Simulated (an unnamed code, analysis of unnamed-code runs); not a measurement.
# YPO4 (I4_1/amd): V_O, q = +1

Wanted: the geometry of V_O at charge +1 in YPO4 (I4_1/amd), and the states that it brings. We take a cell of 48 host atoms with 1 O taken out.

Program: the unnamed code. Level of theory: plane-wave PAW DFT, r2SCAN; relaxation and single points of a defect supercell at fixed charge in a uniform background. Results are calculated unless marked as measured.

## (1) The starting structure

The cell holds 47 atoms: 8 Y, 8 P and 31 O. Cell: a = 9.163 Å, b = 9.163 Å, c = 9.764 Å, α = 57.8°, β = 57.8°, γ = 64.4°. It derives from YPO4 (space group I4_1/amd). Nearest the centre at fractional (0.708, 0.383, 0.292): P12 at 1.54 Å, Y3 at 2.31 Å, Y7 at 2.38 Å, O27 at 2.41 Å, O36 at 2.57 Å, O43 at 2.57 Å, O33 at 2.80 Å, O31 at 2.96 Å. The cell carries charge +1.

As a file:

```xyz
47
Lattice="0.0000 6.9044 6.0248 6.9044 0.0000 6.0248 6.9044 6.9044 0.0000" Properties=species:S:1:pos:R:3 pbc="T T T"
Y     0.0000    0.0000    0.0000
Y     3.4522    3.4522    3.0124
Y     6.9044    6.9044    6.0248
Y    10.3567   10.3567    9.0372
Y    10.3567    6.9044    4.5186
Y     6.9044    3.4522    7.5310
Y     3.4522    6.9044    4.5186
Y     6.9044   10.3567    7.5310
P     6.9044    3.4522    4.5186
P    10.3567    6.9044    7.5310
P     6.9044   10.3567    4.5186
P     3.4522    6.9044    7.5310
P     3.4522    3.4522    0.0000
P     6.9044    6.9044    3.0124
P     3.4522    3.4522    6.0248
P     6.9044    6.9044    9.0372
O     6.9044    5.6986    2.0527
O    10.3567    9.1508    5.0651
O     6.9044    5.6986    8.0775
O     3.4522    9.1508    5.0651
O    11.5625    6.9044    6.5713
O     1.2058    3.4522    3.5589
O     8.1103   10.3567    9.5837
O     5.6986    3.4522    3.5589
O     9.1508    6.9044    6.5713
O    12.6030   10.3567    9.5837
O     2.2464    6.9044    6.5713
O    10.3567    4.6581    5.0651
O     6.9044    8.1103    2.0527
O     3.4522    4.6581    5.0651
O     6.9044    8.1103    8.0775
O     9.1508    3.4522    6.9845
O     5.6986    6.9044    3.9721
O     9.1508   10.3567    6.9845
O     5.6986    6.9044    9.9969
O     3.4522    1.2058    2.4659
O     6.9044    4.6581    5.4783
O    10.3567    8.1103    8.4907
O     6.9044   11.5625    5.4783
O     6.9044    2.2464    5.4783
O     3.4522    5.6986    2.4659
O     6.9044    9.1508    5.4783
O    10.3567   12.6030    8.4907
O     8.1103    6.9044    3.9721
O     4.6581    3.4522    6.9845
O     8.1103    6.9044    9.9969
O     4.6581   10.3567    6.9845
```

The host's dielectric constants go in as inputs: (3.21, 3.21, 3.63) for the electrons alone, (8.66, 8.66, 9.87) with the ions, from a response run on this crystal (DFPT, PBEsol) at that run's own cell.

The cell's shortest repeat is 9.2 Å.

The run is spin-polarised, with the moment locked to 1 μB.

## (2) Geometry, r2SCAN

Each atom starts 0.03 Å or so off its site in a random direction: a symmetric start keeps its symmetry, and would miss off-centre moves and Jahn–Teller distortions. Forces are taken at the zone centre alone. The cell holds 1 electron fewer than the neutral one, with a uniform background that keeps it neutral on the whole. The electron count is odd, so at least one spin is unpaired; this run locks the moment at 1 μB.

qp1_M1.relax_smeared/input.yaml reads:

```yaml
crystal:
  lattice:
    - [0.0, 6.90443984, 6.02479519]
    - [6.90443984, 0.0, 6.02479519]
    - [6.90443984, 6.90443984, 0.0]
  atoms:
    - { symbol: "Y", position: [0.0, 0.0, 0.0] }
    - { symbol: "Y", position: [0.25, 0.25, 0.25] }
    - { symbol: "Y", position: [0.5, 0.5, 0.5] }
    - { symbol: "Y", position: [0.75, 0.75, 0.75] }
    - { symbol: "Y", position: [0.125, 0.625, 0.875] }
    - { symbol: "Y", position: [0.375, 0.875, 0.125] }
    - { symbol: "Y", position: [0.625, 0.125, 0.375] }
    - { symbol: "Y", position: [0.875, 0.375, 0.625] }
    - { symbol: P, position: [0.125, 0.625, 0.375] }
    - { symbol: P, position: [0.375, 0.875, 0.625] }
    - { symbol: P, position: [0.625, 0.125, 0.875] }
    - { symbol: P, position: [0.875, 0.375, 0.125] }
    - { symbol: P, position: [0.0, 0.0, 0.5] }
    - { symbol: P, position: [0.25, 0.25, 0.75] }
    - { symbol: P, position: [0.5, 0.5, 0.0] }
    - { symbol: P, position: [0.75, 0.75, 0.25] }
    - { symbol: O, position: [0.08302918, 0.25767667, 0.74232333] }
    - { symbol: O, position: [0.33302918, 0.50767667, 0.99232333] }
    - { symbol: O, position: [0.58302918, 0.75767667, 0.24232333] }
    - { symbol: O, position: [0.83302918, 0.00767667, 0.49232333] }
    - { symbol: O, position: [0.20802918, 0.88267667, 0.79197082] }
    - { symbol: O, position: [0.45802918, 0.13267667, 0.04197082] }
    - { symbol: O, position: [0.70802918, 0.38267667, 0.29197082] }
    - { symbol: O, position: [0.95802918, 0.63267667, 0.54197082] }
    - { symbol: O, position: [0.13267667, 0.45802918, 0.36732333] }
    - { symbol: O, position: [0.38267667, 0.70802918, 0.61732333] }
    - { symbol: O, position: [0.63267667, 0.95802918, 0.86732333] }
    - { symbol: O, position: [0.88267667, 0.20802918, 0.11732333] }
    - { symbol: O, position: [0.00767667, 0.83302918, 0.66697082] }
    - { symbol: O, position: [0.25767667, 0.08302918, 0.91697082] }
    - { symbol: O, position: [0.50767667, 0.33302918, 0.16697082] }
    - { symbol: O, position: [0.75767667, 0.58302918, 0.41697082] }
    - { symbol: O, position: [0.16697082, 0.99232333, 0.33302918] }
    - { symbol: O, position: [0.41697082, 0.24232333, 0.58302918] }
    - { symbol: O, position: [0.66697082, 0.49232333, 0.83302918] }
    - { symbol: O, position: [0.91697082, 0.74232333, 0.08302918] }
    - { symbol: O, position: [0.04197082, 0.36732333, 0.13267667] }
    - { symbol: O, position: [0.29197082, 0.61732333, 0.38267667] }
    - { symbol: O, position: [0.54197082, 0.86732333, 0.63267667] }
    - { symbol: O, position: [0.79197082, 0.11732333, 0.88267667] }
    - { symbol: O, position: [0.11732333, 0.79197082, 0.20802918] }
    - { symbol: O, position: [0.36732333, 0.04197082, 0.45802918] }
    - { symbol: O, position: [0.61732333, 0.29197082, 0.70802918] }
    - { symbol: O, position: [0.86732333, 0.54197082, 0.95802918] }
    - { symbol: O, position: [0.24232333, 0.41697082, 0.75767667] }
    - { symbol: O, position: [0.49232333, 0.66697082, 0.00767667] }
    - { symbol: O, position: [0.74232333, 0.91697082, 0.25767667] }
    - { symbol: O, position: [0.99232333, 0.16697082, 0.50767667] }
  supercell: [1, 1, 1]
  defects: [{ vacancy: 22 }]
total_charge: 1
basis:
  ecutwfc: 500
  xc_grid: 2
hamiltonian:
  xc: r2scan
kpoints:
  mp_grid: { grid: [1, 1, 1] }
magnetization:
  spin_polarized: true
  initial_magnetization: 1
  spin_locking: { lock_magnetization: hard }
scf:
  occupations: { method: fermi_dirac, width: 0.01 }
  max_iter: 80
output:
  forces: true
  charged_corrections: { epsilon: [3.21, 3.21, 3.63], static_epsilon: [8.66, 8.66, 9.87] }
relax:
  f_tol: 0.01
  max_steps: 80
  random_displacement: { amplitude: 0.03, seed: 7 }
checkpoint:
  write: "../qp1_M1.relax_smeared.run"
  compress: false
  write_wavefunctions: true
  write_every: 100000
```

Started as:

```sh
> dft run input.yaml --threads 4 --pin off --max-ram 7536MiB --backend cpu --events-out ev --progress --plain --runs-dir out
```

Numbers of over 12 decimals in the logs are rounded to 6 here.

The program printed:

```text
[... repeated set-up lines and file paths are left out, and long positions are rounded to six places ...]
Warning: This run holds its total moment fixed (magnetization.spin_locking.lock_magnetization: hard) and mixes its density by anderson or broyden (scf.mixing.algorithm, typed or taken by auto). [...]
Engine: dft, x86_64-unknown-linux-gnu
Pseudopotentials: kind: paw
Pseudopotential: Y, paw, valence charge 11, recommended cutoff 500 eV (meta_gga), Y.paw
Pseudopotential: P, paw, valence charge 5, recommended cutoff 500 eV (meta_gga), P.paw
Pseudopotential: O, paw, valence charge 6, recommended cutoff 500 eV (meta_gga), O.paw
Functional definition: r2SCAN
  parameter k0 = 0.174
  parameter k1 = 0.065
  parameter a1 = 4.9479
  exchange = r2scan_x(k0 = k0, k1 = k1, a1 = a1)
  correlation = r2scan_c
Crystal: 47 atoms, lattice volume = 574.420 Å³
Basis set: ecut = 500 eV, 14653 PW (Γ), exchange–correlation on 144×144×144 points (8 copies of the dense FFT grid, shifted against one another)
Bands: 204, of which v1, the nominal top of the filled ones, is band 157 counted from 1 (156 counted from 0)
Symmetry: 1 space group operations
k-points: 1
Non-local potential: Y, projectors of the file, l = 0: 3, l = 1: 2, l = 2: 2, l = 3: 1
Non-local potential: P, projectors of the file, l = 0: 2, l = 1: 2, l = 2: 2
Non-local potential: O, projectors of the file, l = 0: 2, l = 1: 2, l = 2: 1
PAW form: soft (Blöchl's): semilocal exchange-correlation on the pseudo side does not see the compensation charge
PAW frozen core: Y, regenerated for the run's functional (the file was generated under x = pbe(κ = 0.804, μ = 0.219515), c = pbe(β = 0.066725))
PAW frozen core: P, regenerated for the run's functional (the file was generated under x = pbe(κ = 0.804, μ = 0.219515), c = pbe(β = 0.066725))
PAW frozen core: O, regenerated for the run's functional (the file was generated under x = pbe(κ = 0.804, μ = 0.219515), c = pbe(β = 0.066725))
PAW one-centre angular grid: Y, 590 points (default); XC on 160 Gauss nodes
PAW one-centre angular grid: P, 302 points (default); XC on 160 Gauss nodes
PAW one-centre angular grid: O, 302 points (default); XC on 160 Gauss nodes
Initial density: superposition of atomic densities (chi_scale 0.1, normalization cell, long waves kept (reshape's long-wave potential 0.12 eV rms))
Starting moments: Σ|m| = 1 μB on 47 of 47 sites
Initial wavefunctions: pseudopotential atomic-orbital guess
Functional: x = r2scan, c = r2scan; τ floored in thin density (d = 2e-4 eV/Å³)
SCF iter   1: F=—  HF=-54514.260290 eV  |F-HF|=—  |Δ(HF+E_count)|=         —  Δρ=4.06e-2 (↑4.06e-2 ↓4.04e-2)  dr2=7.82e1  dr2_τ=1.15e0  dr2_m=3.29e-2  M=1.000 μB ∫|m|=1.022 μB  β_m=1.00  ethr=3.10e-3  ⟨swp⟩=7.5  Hψ=1859  notcnv=0
preconditioner: auto → Kerker (q_TF=auto, 2.466 Å⁻¹)  [metal: Δε(μ)=0.016 eV  Ē_g=12.755 eV  σ=0.010 eV  W_gap=0.37  n_scr=152 (ndim 8)  ℏωp=24.1 eV  f_vac=0.000  D(μ)=42.99/eV (n_scr^D=478)]
spin=Collinear: Kerker preconditioning applied to the charge; magnetization (m = ρ↑ − ρ↓) channel mixes plain (no charge-response kernel on spin).
SCF iter   2: F=—  HF=-54573.363743 eV  |F-HF|=—  |Δ(HF+E_count)|=    5.91e1  Δρ=3.18e-2 (↑3.10e-2 ↓3.18e-2)  dr2=4.17e1  dr2_τ=1.37e-1  dr2_m=5.26e-2  M=1.000 μB ∫|m|=1.155 μB  β_m=1.00  ethr=3.10e-3  ⟨swp⟩=3.0  Hψ=635  notcnv=0  defer=78  κ⁻¹=1.0e0(r=1)
SCF iter   3: F=—  HF=-54648.469812 eV  |F-HF|=—  |Δ(HF+E_count)|=    7.51e1  Δρ=1.36e-2 (↑1.36e-2 ↓1.32e-2)  dr2=4.75e0  dr2_τ=3.39e-1  dr2_m=6.04e-2  M=1.000 μB ∫|m|=1.211 μB  β_m=1.00  ethr=3.10e-3  ⟨swp⟩=4.5  Hψ=759  notcnv=0  defer=78  κ⁻¹=7.1e-2(r=2)
SCF iter   4: F=—  HF=-54655.875868 eV  |F-HF|=—  |Δ(HF+E_count)|=    7.41e0  Δρ=7.91e-3 (↑7.91e-3 ↓7.90e-3)  dr2=1.19e0  dr2_τ=2.03e-2  dr2_m=7.56e-4  M=1.000 μB ∫|m|=1.128 μB  β_m=1.00  ethr=1.52e-3  ⟨swp⟩=3.0  Hψ=672  notcnv=0  defer=86  κ⁻¹=1.8e-2(r=3)
SCF iter   5: F=—  HF=-54656.922135 eV  |F-HF|=—  |Δ(HF+E_count)|=    1.05e0  Δρ=4.53e-3 (↑4.44e-3 ↓4.53e-3)  dr2=4.05e-1  dr2_τ=6.79e-3  dr2_m=1.83e-3  M=1.000 μB ∫|m|=1.096 μB  β_m=1.00  ethr=3.79e-4  ⟨swp⟩=3.5  Hψ=428  notcnv=0  defer=86  κ⁻¹=3.5e-3(r=4)
SCF iter   6: F=—  HF=-54657.198666 eV  |F-HF|=—  |Δ(HF+E_count)|=   2.77e-1  Δρ=1.25e-3 (↑1.11e-3 ↓1.25e-3)  dr2=2.25e-2  dr2_τ=7.97e-4  dr2_m=3.91e-4  M=1.000 μB ∫|m|=1.096 μB  β_m=1.00  ethr=1.29e-4  ⟨swp⟩=3.5  Hψ=614  notcnv=0  defer=86  κ⁻¹=2.9e-4(r=5)
SCF iter   7: F=—  HF=-54657.218030 eV  |F-HF|=—  |Δ(HF+E_count)|=         —  Δρ=6.74e-4 (↑6.62e-4 ↓6.74e-4)  dr2=6.41e-3  dr2_τ=3.77e-4  dr2_m=2.51e-5  M=1.000 μB ∫|m|=1.102 μB  β_m=1.00  ethr=7.20e-6  ⟨swp⟩=3.5  Hψ=670  notcnv=0  defer=86
Mixer restart at iter 7: flushing history
SCF iter   8: F=—  HF=-54657.226892 eV  |F-HF|=—  |Δ(HF+E_count)|=   8.86e-3  Δρ=5.04e-4 (↑4.96e-4 ↓5.04e-4)  dr2=3.90e-3  dr2_τ=1.91e-4  dr2_m=1.74e-6  M=1.000 μB ∫|m|=1.101 μB  β_m=1.00  ethr=2.05e-6  ⟨swp⟩=2.0  Hψ=418  notcnv=0  defer=86  κ⁻¹=1.0e0(r=1)
SCF iter   9: F=—  HF=-54657.236158 eV  |F-HF|=—  |Δ(HF+E_count)|=   9.27e-3  Δρ=1.37e-4 (↑1.31e-4 ↓1.37e-4)  dr2=4.24e-4  dr2_τ=5.06e-6  dr2_m=4.84e-6  M=1.000 μB ∫|m|=1.100 μB  β_m=1.00  ethr=1.25e-6  ⟨swp⟩=3.0  Hψ=714  notcnv=0  defer=86  κ⁻¹=7.1e-3(r=2)
SCF iter  10: F=—  HF=-54657.236271 eV  |F-HF|=—  |Δ(HF+E_count)|=   1.13e-4  Δρ=6.69e-5 (↑6.27e-5 ↓6.69e-5)  dr2=1.44e-4  dr2_τ=1.54e-6  dr2_m=2.45e-7  M=1.000 μB ∫|m|=1.100 μB  β_m=1.00  ethr=1.36e-7  ⟨swp⟩=2.5  Hψ=620  notcnv=0  defer=86  κ⁻¹=5.3e-3(r=3)
SCF iter  11: F=—  HF=-54657.236308 eV  |F-HF|=—  |Δ(HF+E_count)|=   3.66e-5  Δρ=3.91e-5 (↑3.91e-5 ↓3.70e-5)  dr2=3.35e-5  dr2_τ=7.26e-7  dr2_m=2.06e-7  M=1.000 μB ∫|m|=1.099 μB  β_m=1.00  ethr=4.62e-8  ⟨swp⟩=2.0  Hψ=653  notcnv=0  defer=86  κ⁻¹=2.3e-3(r=4)
SCF iter  12: F=—  HF=-54657.236347 eV  |F-HF|=—  |Δ(HF+E_count)|=   3.93e-5  Δρ=1.74e-5 (↑1.62e-5 ↓1.74e-5)  dr2=4.68e-6  dr2_τ=1.47e-7  dr2_m=5.77e-8  M=1.000 μB ∫|m|=1.099 μB  β_m=1.00  ethr=1.07e-8  ⟨swp⟩=2.5  Hψ=600  notcnv=0  defer=86  κ⁻¹=5.0e-4(r=5)
SCF iter  13: F=—  HF=-54657.236355 eV  |F-HF|=—  |Δ(HF+E_count)|=   7.85e-6  Δρ=6.90e-6 (↑6.90e-6 ↓6.72e-6)  dr2=9.62e-7  dr2_τ=1.96e-8  dr2_m=6.85e-9  M=1.000 μB ∫|m|=1.099 μB  β_m=1.00  ethr=1.50e-9  ⟨swp⟩=2.5  Hψ=750  notcnv=0  defer=86  κ⁻¹=8.3e-5(r=6)
SCF iter  14: F=-54657.236355 eV  HF=-54657.236355 eV  |F-HF|=2.18e-8  |Δ(HF+E_count)|=   4.05e-7  Δρ=2.84e-6 (↑2.66e-6 ↓2.84e-6)  dr2=1.59e-7  dr2_τ=2.88e-9  dr2_m=1.92e-9  M=1.000 μB ∫|m|=1.099 μB  ethr=3.07e-10  ⟨swp⟩=2.0  Hψ=1241  notcnv=0
SCF 1 converged in 14 iterations: F = -54657.236355 eV  dr2 = 1.59e-7
[...]
SCF iter   1: F=—  HF=-54658.227606 eV  |F-HF|=—  |Δ(HF+E_count)|=         —  Δρ=8.14e-5 (↑7.99e-5 ↓8.14e-5)  dr2=8.21e-5  dr2_τ=3.76e-4  dr2_m=6.51e-7  M=1.000 μB ∫|m|=1.086 μB  β_m=1.00  ethr=2.15e-7  ⟨swp⟩=5.0  Hψ=1047  notcnv=0  defer=79
SCF iter   2: F=—  HF=-54658.227932 eV  |F-HF|=—  |Δ(HF+E_count)|=   3.26e-4  Δρ=5.98e-5 (↑5.96e-5 ↓5.98e-5)  dr2=4.64e-5  dr2_τ=7.57e-7  dr2_m=3.78e-8  M=1.000 μB ∫|m|=1.086 μB  β_m=1.00  ethr=2.62e-8  ⟨swp⟩=2.5  Hψ=788  notcnv=0  defer=79  κ⁻¹=1.0e0(r=1)
SCF iter   3: F=—  HF=-54658.227929 eV  |F-HF|=—  |Δ(HF+E_count)|=   2.98e-6  Δρ=2.99e-5 (↑2.99e-5 ↓2.97e-5)  dr2=1.07e-5  dr2_τ=2.42e-7  dr2_m=5.59e-9  M=1.000 μB ∫|m|=1.086 μB  β_m=1.00  ethr=1.48e-8  ⟨swp⟩=2.0  Hψ=574  notcnv=0  defer=79  κ⁻¹=3.6e-2(r=2)
SCF iter   4: F=—  HF=-54658.227930 eV  |F-HF|=—  |Δ(HF+E_count)|=   1.45e-6  Δρ=9.33e-6 (↑9.10e-6 ↓9.33e-6)  dr2=9.79e-7  dr2_τ=2.03e-8  dr2_m=7.45e-9  M=1.000 μB ∫|m|=1.086 μB  β_m=1.00  ethr=3.42e-9  ⟨swp⟩=2.0  Hψ=645  notcnv=0  defer=79  κ⁻¹=7.2e-4(r=3)
SCF iter   5: F=—  HF=-54658.227930 eV  |F-HF|=—  |Δ(HF+E_count)|=   4.23e-7  Δρ=3.73e-6 (↑3.73e-6 ↓3.70e-6)  dr2=1.74e-7  dr2_τ=4.20e-9  dr2_m=6.07e-10  M=1.000 μB ∫|m|=1.086 μB  β_m=1.00  ethr=3.13e-10  ⟨swp⟩=2.5  Hψ=602  notcnv=0  defer=79  κ⁻¹=1.5e-4(r=4)
SCF iter   6: F=-54658.227931 eV  HF=-54658.227931 eV  |F-HF|=1.62e-8  |Δ(HF+E_count)|=   6.89e-8  Δρ=1.37e-6 (↑1.37e-6 ↓1.34e-6)  dr2=2.22e-8  dr2_τ=6.40e-10  dr2_m=4.03e-10  M=1.000 μB ∫|m|=1.086 μB  ethr=3.19e-11  ⟨swp⟩=2.5  Hψ=1423  notcnv=0
SCF 6 converged in 6 iterations: F = -54658.227931 eV  dr2 = 2.22e-8
relax step   6: F+E_penalty+E_count = -54658.22793053 eV  Δ(F+E_penalty+E_count) = -8.596e-5 eV  max|allowed force component| = 4.068e-3 eV/Å  Δτ_max = 0.0018 Å  (6 SCF iters, accepted)
NSCF: frozen V_eff on 1 k-points
the band table was solved once a step of the walk had ended and its energy, with any forces and stress, was formed, with the checks that follow a solve (1912 applications of the Hamiltonian). They found nothing against the state; [...]
iter 1 solved again at ethr=7.00e-12 eV; its pass at ethr=3.10e-3 eV (dr2=2.19e-8 eV) is discarded
SCF iter   1: F=—  HF=-54658.227931 eV  |F-HF|=—  |Δ(HF+E_count)|=         —  Δρ=1.38e-6 (↑1.38e-6 ↓1.35e-6)  dr2=2.21e-8  dr2_τ=6.19e-10  dr2_m=3.48e-10  M=1.000 μB ∫|m|=1.086 μB  β_m=1.00  ethr=7.00e-12  ⟨swp⟩=2.5  Hψ=1323  notcnv=0
SCF iter   2: F=-54658.227931 eV  HF=-54658.227931 eV  |F-HF|=9.90e-9  |Δ(HF+E_count)|=   9.63e-9  Δρ=9.72e-7 (↑9.72e-7 ↓9.60e-7)  dr2=1.24e-8  dr2_τ=3.36e-10  dr2_m=7.93e-11  M=1.000 μB ∫|m|=1.086 μB  ethr=7.00e-12  ⟨swp⟩=1.5  Hψ=996  notcnv=0
SCF 7 converged in 2 iterations: F = -54658.227931 eV  dr2 = 1.24e-8
NSCF: frozen V_eff on 1 k-points
the band table was solved once a step of the walk had ended and its energy, with any forces and stress, was formed, with the checks that follow a solve (1421 applications of the Hamiltonian). They found nothing against the state; [...]
SCF converged after 2 iterations
Stability not checked: this state was not tested for a lower state beside it, because the mixer in use, unlike msr1, does not test its closes by its own steps (another_mixer; see scf.mixing.algorithm and scf.lower_state_search)
Magnetization: 1.0000 μB (157.0000 up, 156.0000 down)
Absolute magnetization: 1.0927 μB (∫|ρ↑−ρ↓|, with the PAW one-centre terms)
Spin contamination: 0.0035 ħ² per cell (⟨S²⟩ above its minimum at these occupations)
Per-site moments (μB) at R_I (Å): [(0.00424256, 0.939497), (0.000543449, 0.947997), (0.00279228, 0.915163), [... 44 left out ...]
Free energy (F): -54658.227931 eV
Harris-Foulkes:  -54658.227931 eV  (|F-HF|=9.90e-9)
Internal energy: -54658.227931 eV  (E = F + TS)
E sigma→0 (E₀):  -54658.227931 eV
Fermi energy:    8.009664 (↑ 9.557140, ↓ 7.631208) eV
--- Per-component energies (eV) ---
  E_band       = -1472.571210
  E_kinetic    = 8603.216564
  E_local      = -17152.224731  (includes V_loc(G=0)·N_el)
  E_nonlocal   = 2098.760257
  E_hartree    = 5948.028961
  E_xc         = -4124.909352
  E_vxc        = -5638.050519  (∫ρ·V_xc dr)
  E_paw        = -32311.560949  (= ΣΔE_a)
  E_vpaw       = -1622.348762  (= ΣTr[D̂ρ^β])
  E_aug_tail   = 0.031796  (compensation charges beyond the density's cutoff)
  E_vtau       = 341.985358  (kinetic-family band-sum trace: ∫τ·v_τ [+ j·A + Jᵃ·Aᵃ] dr)
  E_ewald      = -17716.621943
  E_core_change = -2.948533  (= ΣΔE_core)
  E_smearing   = -0.000000  (= −TS)
  E_closure    = -0.000000  (closes the sum)
  E_deformation_potential = 16.125122  (in the stress; not in F)
  Σ components = -54658.227931   (vs F -54658.227931, Δ=0.00e0)
--- Forces (eV/Å), atoms counted from 1 ---
  atom   1  Y     -0.00103013     0.00023988    -0.00051157
  atom   2  Y      0.00054844     0.00019698     0.00067858
  atom   3  Y      0.00135340     0.00033652    -0.00018948
  [... 3 atoms left out ...]
  atom   7  Y      0.00177535    -0.00006710    -0.00171442
  [... 4 atoms left out ...]
  atom  12  P      0.00276786     0.00011277     0.00006060
  [... 6 atoms left out ...]
  atom  19  O     -0.00118519    -0.00106158    -0.00074828
  atom  20  O     -0.00017171     0.00021073     0.00053058
  [... 6 atoms left out ...]
  atom  27  O     -0.00165244    -0.00037771     0.00035182
  [... 2 atoms left out ...]
  atom  30  O     -0.00019134    -0.00029200     0.00033587
  [... 2 atoms left out ...]
  atom  33  O      0.00021475     0.00000143    -0.00025333
  [... 2 atoms left out ...]
  atom  36  O     -0.00040509     0.00045085     0.00008914
  [... 6 atoms left out ...]
  atom  43  O     -0.00048715    -0.00016607    -0.00006145
  [... 4 atoms left out ...]
  max |Σ_I F_I| component: 1.22e-3 eV/Å
--- Charged-cell corrections in eV (Makov–Payne, q = +1.000 e, ε = [8.660, 8.660, 9.870]) ---
  F (periodic)     = -54658.227931  (uncorrected; the corrections below are reported, never added to it)
  E_corr1          = +0.276523  (monopole, q²α_M/2ε̄L, of the cell on which ε is isotropic)
  F Makov-Payne    = -54657.951407  (F + E_corr1; no measured alignment; for a localised charge, not one spread in a band: unchecked)
  no potential alignment in this run, which stands beside a crystal: run the host's input off dft write-host-input, and read the two finished runs by dft place-levels (neither reads a slab, a wire or a sheet, whose cell leaves a vacuum)
--- Band table (eV) ---
  k-point 0 ↑: bands = ["-35.1735", "-35.1196", "-34.9480", "-34.9069", [... 196 left out ...] "16.4808", "16.5336", "16.7242", "16.8289"]
  k-point 0 ↓: bands = ["-35.1696", "-35.1153", "-34.9469", "-34.9010", [... 196 left out ...] "16.5273", "16.5855", "16.7310", "16.8355"]
--- Relaxed structure (6 steps of the walk, 6 accepted, 0 SCFs on fresh bases) ---
  F+E_penalty+E_count = -54658.22793053 eV   max|allowed force component| = 4.068e-3 eV/Å
  atoms:
    - { symbol: Y, position: [0.001053, -0.003325, -0.001723] }
    - { symbol: Y, position: [0.250813, 0.251553, 0.252258] }
    - { symbol: Y, position: [0.488859, 0.505828, 0.510469] }
    [... 3 atoms left out ...]
    - { symbol: Y, position: [0.622721, 0.112470, 0.376618] }
    [... 4 atoms left out ...]
    - { symbol: P, position: [0.885111, 0.374261, 0.114226] }
    [... 6 atoms left out ...]
    - { symbol: O, position: [0.585461, 0.745891, 0.240970] }
    - { symbol: O, position: [0.827069, 0.019327, 0.490200] }
    [... 6 atoms left out ...]
    - { symbol: O, position: [0.875574, 0.206458, 0.123782] }
    [... 2 atoms left out ...]
    - { symbol: O, position: [0.509154, 0.337256, 0.172257] }
    [... 2 atoms left out ...]
    - { symbol: O, position: [0.422118, 0.246768, 0.577210] }
    [... 2 atoms left out ...]
    - { symbol: O, position: [0.047138, 0.364681, 0.128861] }
    [... 6 atoms left out ...]
    - { symbol: O, position: [0.870483, 0.541332, 0.952189] }
    [... 4 atoms left out ...]
```

Run time: 85 s. Hardware: 4 threads of Intel Xeon Platinum 8259CL at 2.50GHz (Skylake/Cascade Lake), shared host; peak memory 1.6 GiB; 5.3 min of CPU time.

(Continued in part 2 of 2.)

[Logs are printed without paths, hosts, clocks, repeated set-up lines and the standing remarks that a program may print on its own settings, such as how far it seeks lower states.]

[Hosts, paths, dates, database ids (printed as entryN), source tags and the programs' standing remarks are cut or masked in the printed files.]

[A defect's name tells the site on which it was built; relaxed atoms can leave that site.]

[For some hosts the program warned that the k-mesh of the response run may be too coarse for force constants and the static dielectric constant; such warnings are not shown here.]
